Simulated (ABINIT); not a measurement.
# BP (P6_3mc): G0W0 in ABINIT against the k mesh

Wanted: the cheapest k mesh that holds the gap of BP (P6_3mc).

Method: LDA and many-body steps on it, plane waves, in ABINIT 10.8.3.

**1. Starting point**

It takes space group P6_3mc (No. 186, hexagonal). Conventional cell: a = 3.188 Å, b = 3.188 Å, c = 5.290 Å, α = 90.00°, β = 90.00°, γ = 120.00°. B has 4 P at 1.96 to 1.98 Å nearest. P has 4 B at 1.96 to 1.98 Å nearest. Farther neighbours are not listed.

The cell and positions are those that the Materials Project relaxed with its own functionals (PBE, PBE+U or r2SCAN), kept fixed. This is not the form that BP usually takes at ambient conditions.

**2. Empty states on the mesh, 3×3×2 mesh, 121 bands**

This step: ABINIT 10.8.3; DFT, LDA, plane waves, norm-conserving pseudopotentials.

The sums over transitions need many empty states on a uniform mesh; this step solves for them.

run.abi reads:

```
acell 3*1.0 Angstrom
rprim 
  3.188315636131 0.000000000018 0.000000000000
  -1.594157818081 2.761162336164 0.000000000000
  0.000000000000 0.000000000000 5.290073530000
ntypat 2
znucl 5 15
natom 4
typat 1 1 2 2
xred 
  0.666666666667 0.333333333333 0.500407340000
  0.333333333333 0.666666666667 0.000407340000
  0.666666666667 0.333333333333 0.874592660000
  0.333333333333 0.666666666667 0.374592660000
pp_dirpath "pseudos"
pseudos "B.upf, P.upf"
ecut 34
ngkpt 3 3 2
nshiftk 1
shiftk 0 0 0
kptopt 1
chksymbreak 0
irdden 1
istwfk *1
nband 121
prtvol 0
optdriver 6
gwr_task "HDIAGO"
paral_kgb 0
occopt 1
indata_prefix "in"
outdata_prefix "out"
tmpdata_prefix "tmp"
```

On the command line:

```bash
OMP_NUM_THREADS=1 mpirun -n 4 abinit run.abi > log
```

Numbers of over 12 decimals in the logs are rounded to 6 here.

What it wrote:

```text
.Version 10.8.3 of ABINIT. v10.8.2 released Aug 2026.

 Symmetries : space group P6_3 m c (#186); Bravais hP (primitive hexag.)
[... echo of the input left out ...]
== DATASET  1 ==================================================================
-   mpi_nproc: 4, omp_nthreads: 1 (-1 if OMP is not activated)

--- !DatasetInfo
iteration_state: {dtset: 1, }
dimensions: {natom: 4, nkpt: 6, mband: 121, nsppol: 1, nspinor: 1, nspden: 1, mpw: 2994, }
cutoff_energies: {ecut:  34.0, pawecutdg:  -1.0, }
[...]
Indirect band gap semiconductor
 Fundamental gap:     0.925 (eV)
   VBM:     7.603 (eV) at k: [ 0.0000E+00,  0.0000E+00,  0.0000E+00]
   CBM:     8.528 (eV) at k: [ 3.3333E-01,  3.3333E-01,  0.0000E+00]
 Direct gap:         2.730 (eV) at k: [ 0.0000E+00,  0.0000E+00,  0.0000E+00]

== END DATASET(S) ==============================================================
================================================================================

 -outvars: echo values of variables after computation  --------
           etotal      0.0000000000E+00
            nband         121
             nkpt           6
          spgroup         186
 [... the other variables as echoed above ...]

 Calculation completed.
```

Run time: 38 s. Hardware: 4 MPI ranks of Arm Neoverse V2, shared host; peak memory 2.1 GiB; 2.5 min of CPU time.

This step gave:

- gap: 0.9250 eV
- k of the valence top: 0, 0, 0
- k of the conduction bottom: 0.3333, 0.3333, 0
- least direct gap: 2.730 eV
- k points computed: 6
- lowest point of the top converged band, above the valence top: 79.1216 eV

On this mesh the gap is 0.925 eV.

The density comes from a self-consistent run that is not shown.

**3. Empty states on the mesh, 3×3×1 mesh, 38 bands**

Changes to run.abi since step 2:

```diff
@@ -17,3 +17,3 @@
 ecut 34
-ngkpt 3 3 2
+ngkpt 3 3 1
 nshiftk 1
@@ -22,10 +22,10 @@
 chksymbreak 0
+iscf -2
 irdden 1
 istwfk *1
-nband 121
+nband 38
+nbdbuf 4
+tolwfr 1e-09
+nstep 60
 prtvol 0
-optdriver 6
-gwr_task "HDIAGO"
-paral_kgb 0
-occopt 1
 indata_prefix "in"
```

What it wrote:

```text
.Version 10.8.3 of ABINIT. v10.8.2 released Aug 2026.

 Symmetries : space group P6_3 m c (#186); Bravais hP (primitive hexag.)
[... echo of the input left out ...]
== DATASET  1 ==================================================================
-   mpi_nproc: 4, omp_nthreads: 1 (-1 if OMP is not activated)
-    --> not optimal distribution: autoparal keyword recommended in input file <--

--- !DatasetInfo
iteration_state: {dtset: 1, }
dimensions: {natom: 4, nkpt: 3, mband: 38, nsppol: 1, nspinor: 1, nspden: 1, mpw: 2982, }
cutoff_energies: {ecut:  34.0, pawecutdg:  -1.0, }
[...]
0.62011    0.65184    0.70983    0.73562    0.74804    0.74804    0.81317    0.89310
   0.92232    0.92232    1.10149    1.10149    1.12412    1.15293    1.15293    1.27100
   1.27100    1.28849    1.29975    1.43748    1.47714    1.49428
 prteigrs : prtvol=0 or 1, do not print more k-points.

== END DATASET(S) ==============================================================
================================================================================

 -outvars: echo values of variables after computation  --------
            nband          38
             nkpt           3
          spgroup         186
 [... the other variables as echoed above ...]

 Calculation completed.
```

Elapsed: 3.7 s, on 4 MPI ranks; peak memory 0.25 GiB; 14 s of CPU time.

This step gave:

| Property | Result |
| --- | --- |
| gap | 0.9249 eV |
| k of the valence top | 0, 0, 0 |
| k of the conduction bottom | 0.3333, 0.3333, 0 |
| least direct gap | 2.730 eV |
| k points computed | 3 |
| lowest point of the top converged band, above the valence top | 26.50 eV |

On this mesh the gap is 0.925 eV.

**4. Empty states on the mesh, 6×6×4 mesh, 38 bands**

Changes to run.abi since step 3:

```diff
@@ -17,3 +17,3 @@
 ecut 34
-ngkpt 3 3 1
+ngkpt 6 6 4
 nshiftk 1
```

What it wrote:

```text
.Version 10.8.3 of ABINIT. v10.8.2 released Aug 2026.

 Symmetries : space group P6_3 m c (#186); Bravais hP (primitive hexag.)
[... echo of the input left out ...]
== DATASET  1 ==================================================================
-   mpi_nproc: 4, omp_nthreads: 1 (-1 if OMP is not activated)

--- !DatasetInfo
iteration_state: {dtset: 1, }
dimensions: {natom: 4, nkpt: 21, mband: 38, nsppol: 1, nspinor: 1, nspden: 1, mpw: 2997, }
cutoff_energies: {ecut:  34.0, pawecutdg:  -1.0, }
[...]
0.62011    0.65184    0.70983    0.73562    0.74804    0.74804    0.81317    0.89310
   0.92232    0.92232    1.10149    1.10149    1.12412    1.15293    1.15293    1.27100
   1.27100    1.28849    1.29975    1.43748    1.47714    1.49428
 prteigrs : prtvol=0 or 1, do not print more k-points.

== END DATASET(S) ==============================================================
================================================================================

 -outvars: echo values of variables after computation  --------
            nband          38
             nkpt          21
          spgroup         186
 [... the other variables as echoed above ...]

 Calculation completed.
```

It took 11 s on 4 MPI ranks; peak memory 0.28 GiB; 45 s of CPU time.

This step gave:

| Item | Value |
| --- | --- |
| gap | 0.9249 eV |
| k of the valence top | 0, 0, 0 |
| k of the conduction bottom | 0.3333, 0.3333, 0 |
| least direct gap | 2.730 eV |
| k points computed | 21 |
| lowest point of the top converged band, above the valence top | 26.14 eV |

On this mesh the gap is 0.925 eV.

**5. Screening, 3×3×1 mesh, 34 bands, screening to 106.1 eV**

The RPA dielectric matrix is built and inverted for each q.

This step: RPA screening on LDA, plane waves, norm-conserving pseudopotentials.

Changes to run.abi since step 4:

```diff
@@ -17,3 +17,3 @@
 ecut 34
-ngkpt 6 6 4
+ngkpt 3 3 1
 nshiftk 1
@@ -22,10 +22,11 @@
 chksymbreak 0
-iscf -2
-irdden 1
 istwfk *1
-nband 38
-nbdbuf 4
-tolwfr 1e-09
-nstep 60
-prtvol 0
+occopt 1
+irdwfk 1
+optdriver 3
+nband 34
+ecuteps 3.9
+inclvkb 2
+awtr 1
+symchi 1
 indata_prefix "in"
```

What it wrote:

```text
.Version 10.8.3 of ABINIT. v10.8.2 released Aug 2026.

 Symmetries : space group P6_3 m c (#186); Bravais hP (primitive hexag.)
[... echo of the input left out ...]
== DATASET  1 ==================================================================
-   mpi_nproc: 4, omp_nthreads: 1 (-1 if OMP is not activated)

--- !DatasetInfo
iteration_state: {dtset: 1, }
dimensions: {natom: 4, nkpt: 3, mband: 34, nsppol: 1, nspinor: 1, nspden: 1, mpw: 2982, }
cutoff_energies: {ecut:  34.0, pawecutdg:  -1.0, }
electrons: {nelect:   1.60000000E+01, charge:   0.00000000E+00, occopt:   1.00000000E+00, tsmear:   1.00000000E-02, }

 SCREENING: Calculation of the susceptibility and dielectric matrices

 Based on a program developped by R.W. Godby, V. Olevano, G. Onida, and L. Reining.
 Incorporated in ABINIT by V. Olevano, G.-M. Rignanese, and M. Torrent.
.Using double precision arithmetic ; gwpc =  8

[... cell and pseudopotentials left out ...]
--------------------------------------------------------------------------------

 ==== K-mesh for the wavefunctions ====
 Number of points in the irreducible wedge :     3
[... list of points left out ...]
 Together with 12 symmetry operations and time-reversal symmetry
 yields     9 points in the full Brillouin Zone.

 ==== Q-mesh for the screening function ====
 Number of points in the irreducible wedge :     3
[... list of points left out ...]
 Together with 12 symmetry operations and time-reversal symmetry
 yields     9 points in the full Brillouin Zone.

 setmesh: FFT mesh size selected  =    20x   20x   36
          total number of points  =        14400

 vcoul_init : cutoff-mode = AUXILIARY_FUNCTION
 q-points for optical limit:   1
     1)      0.000010    0.000020    0.000030

- screening: taking advantage of time-reversal symmetry
- Maximum band index for partially occupied states nbvw = 8
- Remaining bands to be divided among processors   nbcw = 26
- Number of bands treated by each node ~6

 Number of electrons calculated from density =   16.0000; Expected =   16.0000
 average of density, n =  0.050911
 r_s =    1.6738
 omega_plasma =   21.7651 [eV]

 calculating chi0 at frequencies [eV] :
  1    0.000000E+00    0.000000E+00
  2    0.000000E+00    2.176506E+01

--------------------------------------------------------------------------------
  q-point number  1        q = ( 0.000000, 0.000000, 0.000000) [r.l.u.]
--------------------------------------------------------------------------------
[... chi0 elements left out ...]
 For q-point:  0.000010 0.000020 0.000030
  dielectric constant =  12.6569
  dielectric constant without local fields =  14.2040

  Average fulfillment of the sum rule on Im[epsilon] for q-point    1 :     52.78  [%]
[... wings left out ...]
  q-point number  2        q = ( 0.333333, 0.000000, 0.000000) [r.l.u.]
--------------------------------------------------------------------------------
[... chi0 elements left out ...]
  Average fulfillment of the sum rule on Im[epsilon] for q-point    2 :     64.15  [%]

 [... 1 further q-points ...]
```

The job ended after 2.4 s (4 MPI ranks; peak memory 0.08 GiB; 8.9 s of CPU time).

This step gave:

```
ε∞ with local fields, on this mesh, along the program's q direction : 12.66
the same without local fields                                       : 14.20
plasma frequency                                                    : 21.77 eV
plane waves in the screening matrix                                 : 123
```

Local fields lower ε∞ by 11 %. On a Γ-centred mesh this coarse the value itself is usually too large, while a short band sum pulls it down.

**6. 3×3×1**

This step: G0W0 on LDA, plane waves, norm-conserving pseudopotentials.

Changes to run.abi since step 5:

```diff
@@ -25,8 +25,17 @@
 irdwfk 1
-optdriver 3
+optdriver 4
 nband 34
+gwcalctyp 0
+ecutsigx 34
+symsigma 1
+nkptgw 2
+kptgw 
+  0.0000000000 0.0000000000 0.0000000000
+  0.3333333333 0.3333333333 0.0000000000
+bdgw 
+  7 10
+  6 11
 ecuteps 3.9
-inclvkb 2
-awtr 1
-symchi 1
+irdscr 1
+ppmodel 1
 indata_prefix "in"
```

What it wrote:

```text
.Version 10.8.3 of ABINIT. v10.8.2 released Aug 2026.

 Symmetries : space group P6_3 m c (#186); Bravais hP (primitive hexag.)
[... echo of the input left out ...]
== DATASET  1 ==================================================================
-   mpi_nproc: 4, omp_nthreads: 1 (-1 if OMP is not activated)

--- !DatasetInfo
iteration_state: {dtset: 1, }
dimensions: {natom: 4, nkpt: 3, mband: 34, nsppol: 1, nspinor: 1, nspden: 1, mpw: 2982, }
cutoff_energies: {ecut:  34.0, pawecutdg:  -1.0, }
electrons: {nelect:   1.60000000E+01, charge:   0.00000000E+00, occopt:   1.00000000E+00, tsmear:   1.00000000E-02, }

 SIGMA: Calculation of the GW corrections

 Based on a program developped by R.W. Godby, V. Olevano, G. Onida, and L. Reining.
 Incorporated in ABINIT by V. Olevano, G.-M. Rignanese, and M. Torrent.
.Using double precision arithmetic ; gwpc =  8

[... cell and pseudopotentials left out ...]
--------------------------------------------------------------------------------

 ==== K-mesh for the wavefunctions ====
 Number of points in the irreducible wedge :     3
[... list of points left out ...]
 Together with 12 symmetry operations and time-reversal symmetry
 yields     9 points in the full Brillouin Zone.

 ==== Q-mesh for screening function ====
 Number of points in the irreducible wedge :     3
[... list of points left out ...]
 Together with 12 symmetry operations and time-reversal symmetry
 yields     9 points in the full Brillouin Zone.

 vcoul_init : cutoff-mode = AUXILIARY_FUNCTION
 q-points for optical limit:   1
     1)      0.000010    0.000020    0.000030
 setmesh: FFT mesh size selected  =    27x   27x   54
          total number of points  =        39366

 Number of electrons calculated from density =   16.0000; Expected =   16.0000
 average of density, n =  0.050911
 r_s =    1.6738
 omega_plasma =   21.7651 [eV]

 === KS Band Gaps ===
  >>>> For spin  1
   Minimum direct gap =   2.7295 [eV], located at k-point      :   0.0000  0.0000  0.0000
   Fundamental gap    =   0.9250 [eV], Top of valence bands at :   0.0000  0.0000  0.0000
                                       Bottom of conduction at :   0.3333  0.3333  0.0000
 SIGMA fundamental parameters:
 PLASMON POLE MODEL  1
 number of plane-waves for SigmaX                 2973
 number of plane-waves for SigmaC and W            123
 number of plane-waves for wavefunctions          2973
 number of bands                                    34
 number of independent spin polarizations            1
 number of spinorial components                      1
 number of k-points in IBZ                           3
 number of q-points in IBZ                           3
 number of symmetry operations                      12
 number of k-points in BZ                            9
 number of q-points in BZ                            9
 number of frequencies for dSigma/dE                 9
 frequency step for dSigma/dE [eV]                0.25
 number of omega for Sigma on real axis              0
 max omega for Sigma on real axis  [eV]           0.00
 zcut for avoiding poles [eV]                     0.10

 EPSILON^-1 parameters (SCR file):
 dimension of the eps^-1 matrix on file            123
 dimension of the eps^-1 matrix used               123
 number of plane-waves for wavefunctions          2973
 number of bands                                    34
 number of q-points in IBZ                           3
 number of frequencies                               2
 number of real frequencies                          1
 number of imag frequencies                          1

 matrix elements of self-energy operator (all in [eV])

 Perturbative Calculation

--- !SelfEnergy_ee
iteration_state: {dtset: 1, }
kpoint     : [   0.000,    0.000,    0.000, ]
spin       : 1
KS_gap     :    2.730
QP_gap     :    3.601
Delta_QP_KS:    0.871
data: !SigmaeeData |
     Band     E0 <VxcDFT>   SigX SigC(E0)      Z dSigC/dE  Sig(E)    E-E0       E
        7   7.603 -13.410 -15.796   2.632   0.799  -0.252 -13.214   0.196   7.799
        8   7.603 -13.410 -15.796   2.632   0.799  -0.252 -13.214   0.196   7.799
        9  10.332 -11.840  -6.825  -3.686   0.803  -0.245 -10.773   1.067  11.400
       10  10.332 -11.840  -6.825  -3.686   0.803  -0.245 -10.773   1.067  11.400

--- !SelfEnergy_ee
iteration_state: {dtset: 1, }
kpoint     : [   0.333,    0.333,    0.000, ]
spin       : 1
KS_gap     :    5.738
QP_gap     :    6.708
Delta_QP_KS:    0.969
data: !SigmaeeData |
     Band     E0 <VxcDFT>   SigX SigC(E0)      Z dSigC/dE  Sig(E)    E-E0       E
        6   2.580 -12.115 -15.567   3.435   0.777  -0.287 -12.128  -0.013   2.566
        7   2.580 -12.115 -15.567   3.435   0.777  -0.287 -12.128  -0.013   2.566
        8   2.790 -12.147 -15.778   3.553   0.777  -0.286 -12.208  -0.061   2.729
        9   8.528 -10.259  -5.556  -3.589   0.816  -0.226  -9.350   0.909   9.437
       10  14.875 -12.456  -5.441  -5.150   0.777  -0.286 -11.007   1.449  16.325
       11  14.875 -12.456  -5.441  -5.150   0.777  -0.286 -11.007   1.449  16.325

== END DATASET(S) ==============================================================
================================================================================

 -outvars: echo values of variables after computation  --------
           etotal      0.0000000000E+00
            nband          34
             nkpt           3
          spgroup         186
 [... the other variables as echoed above ...]

 Calculation completed.
```

The job ended after 2.3 s (4 MPI ranks; peak memory 0.09 GiB; 8.5 s of CPU time).

Numbers from this step:

```
G0W0 gap on the points computed              : 1.638 eV
starting gap on the mesh                     : 0.9249 eV
k of the valence top                         : 0, 0, 0
k of the conduction bottom                   : 0.3333, 0.3333, 0
Z at the valence top                         : 0.799
Z at the conduction bottom                   : 0.816
least direct G0W0 gap on the computed points : 3.601 eV
```

**7. Screening, 3×3×2 mesh, 34 bands, screening to 106.1 eV**

This step: RPA screening on LDA, plane waves, norm-conserving pseudopotentials.

Changes to run.abi since step 6:

```diff
@@ -17,3 +17,3 @@
 ecut 34
-ngkpt 3 3 1
+ngkpt 3 3 2
 nshiftk 1
@@ -25,17 +25,8 @@
 irdwfk 1
-optdriver 4
+optdriver 3
 nband 34
-gwcalctyp 0
-ecutsigx 34
-symsigma 1
-nkptgw 2
-kptgw 
-  0.0000000000 0.0000000000 0.0000000000
-  0.3333333333 0.3333333333 0.0000000000
-bdgw 
-  7 10
-  6 11
 ecuteps 3.9
-irdscr 1
-ppmodel 1
+inclvkb 2
+awtr 1
+symchi 1
 indata_prefix "in"
```

What it wrote:

```text
.Version 10.8.3 of ABINIT. v10.8.2 released Aug 2026.

 Symmetries : space group P6_3 m c (#186); Bravais hP (primitive hexag.)
[... echo of the input left out ...]
== DATASET  1 ==================================================================
-   mpi_nproc: 4, omp_nthreads: 1 (-1 if OMP is not activated)

--- !DatasetInfo
iteration_state: {dtset: 1, }
dimensions: {natom: 4, nkpt: 6, mband: 34, nsppol: 1, nspinor: 1, nspden: 1, mpw: 2994, }
cutoff_energies: {ecut:  34.0, pawecutdg:  -1.0, }
electrons: {nelect:   1.60000000E+01, charge:   0.00000000E+00, occopt:   1.00000000E+00, tsmear:   1.00000000E-02, }

 SCREENING: Calculation of the susceptibility and dielectric matrices

 Based on a program developped by R.W. Godby, V. Olevano, G. Onida, and L. Reining.
 Incorporated in ABINIT by V. Olevano, G.-M. Rignanese, and M. Torrent.
.Using double precision arithmetic ; gwpc =  8

[... cell and pseudopotentials left out ...]
--------------------------------------------------------------------------------

 ==== K-mesh for the wavefunctions ====
 Number of points in the irreducible wedge :     6
[... list of points left out ...]
 Together with 12 symmetry operations and time-reversal symmetry
 yields    18 points in the full Brillouin Zone.

 ==== Q-mesh for the screening function ====
 Number of points in the irreducible wedge :     6
[... list of points left out ...]
 Together with 12 symmetry operations and time-reversal symmetry
 yields    18 points in the full Brillouin Zone.

 setmesh: FFT mesh size selected  =    20x   20x   36
          total number of points  =        14400

 vcoul_init : cutoff-mode = AUXILIARY_FUNCTION
 q-points for optical limit:   1
     1)      0.000010    0.000020    0.000030

- screening: taking advantage of time-reversal symmetry
- Maximum band index for partially occupied states nbvw = 8
- Remaining bands to be divided among processors   nbcw = 26
- Number of bands treated by each node ~6

 Number of electrons calculated from density =   16.0000; Expected =   16.0000
 average of density, n =  0.050911
 r_s =    1.6738
 omega_plasma =   21.7651 [eV]

 calculating chi0 at frequencies [eV] :
  1    0.000000E+00    0.000000E+00
  2    0.000000E+00    2.176506E+01

--------------------------------------------------------------------------------
  q-point number  1        q = ( 0.000000, 0.000000, 0.000000) [r.l.u.]
--------------------------------------------------------------------------------
[... chi0 elements left out ...]
 For q-point:  0.000010 0.000020 0.000030
  dielectric constant =  12.8906
  dielectric constant without local fields =  14.2754

  Average fulfillment of the sum rule on Im[epsilon] for q-point    1 :     52.56  [%]
[... wings left out ...]
  q-point number  2        q = ( 0.333333, 0.000000, 0.000000) [r.l.u.]
--------------------------------------------------------------------------------
[... chi0 elements left out ...]
  Average fulfillment of the sum rule on Im[epsilon] for q-point    2 :     64.01  [%]

 [... 4 further q-points ...]
```

Wall time 3.2 s (4 MPI ranks); peak memory 0.36 GiB; 12 s of CPU time.

This step gave:

| Item | Value |
| --- | --- |
| ε∞ with local fields, on this mesh, along the program's q direction | 12.89 |
| the same without local fields | 14.28 |
| plasma frequency | 21.77 eV |
| plane waves in the screening matrix | 123 |

[end of part 1 of 2]

[Paths, hosts, dates, memory and timing lines, banners, echoed tables and standing remarks are left out of the program output.]

[Logs are printed without paths, hosts, clocks, repeated set-up lines and the standing remarks that a program may print on its own settings, such as how far it seeks lower states.]

[Runs of the session that timed out or met a known fault of the program may be left out.]

[Hosts, paths, dates, database ids (printed as entryN), source tags and the programs' standing remarks are cut or masked in the printed files.]

[G0W0 gaps are taken among the corrected bands and points alone; a level outside them can change the order at an edge.]

[Where the unnamed code stands beside ABINIT at settings called matched, ABINIT's density can come from a denser mesh and the files from another edition; pairs whose starting gaps differed by over 0.03 eV were left out, so agreement reads better than it is.]
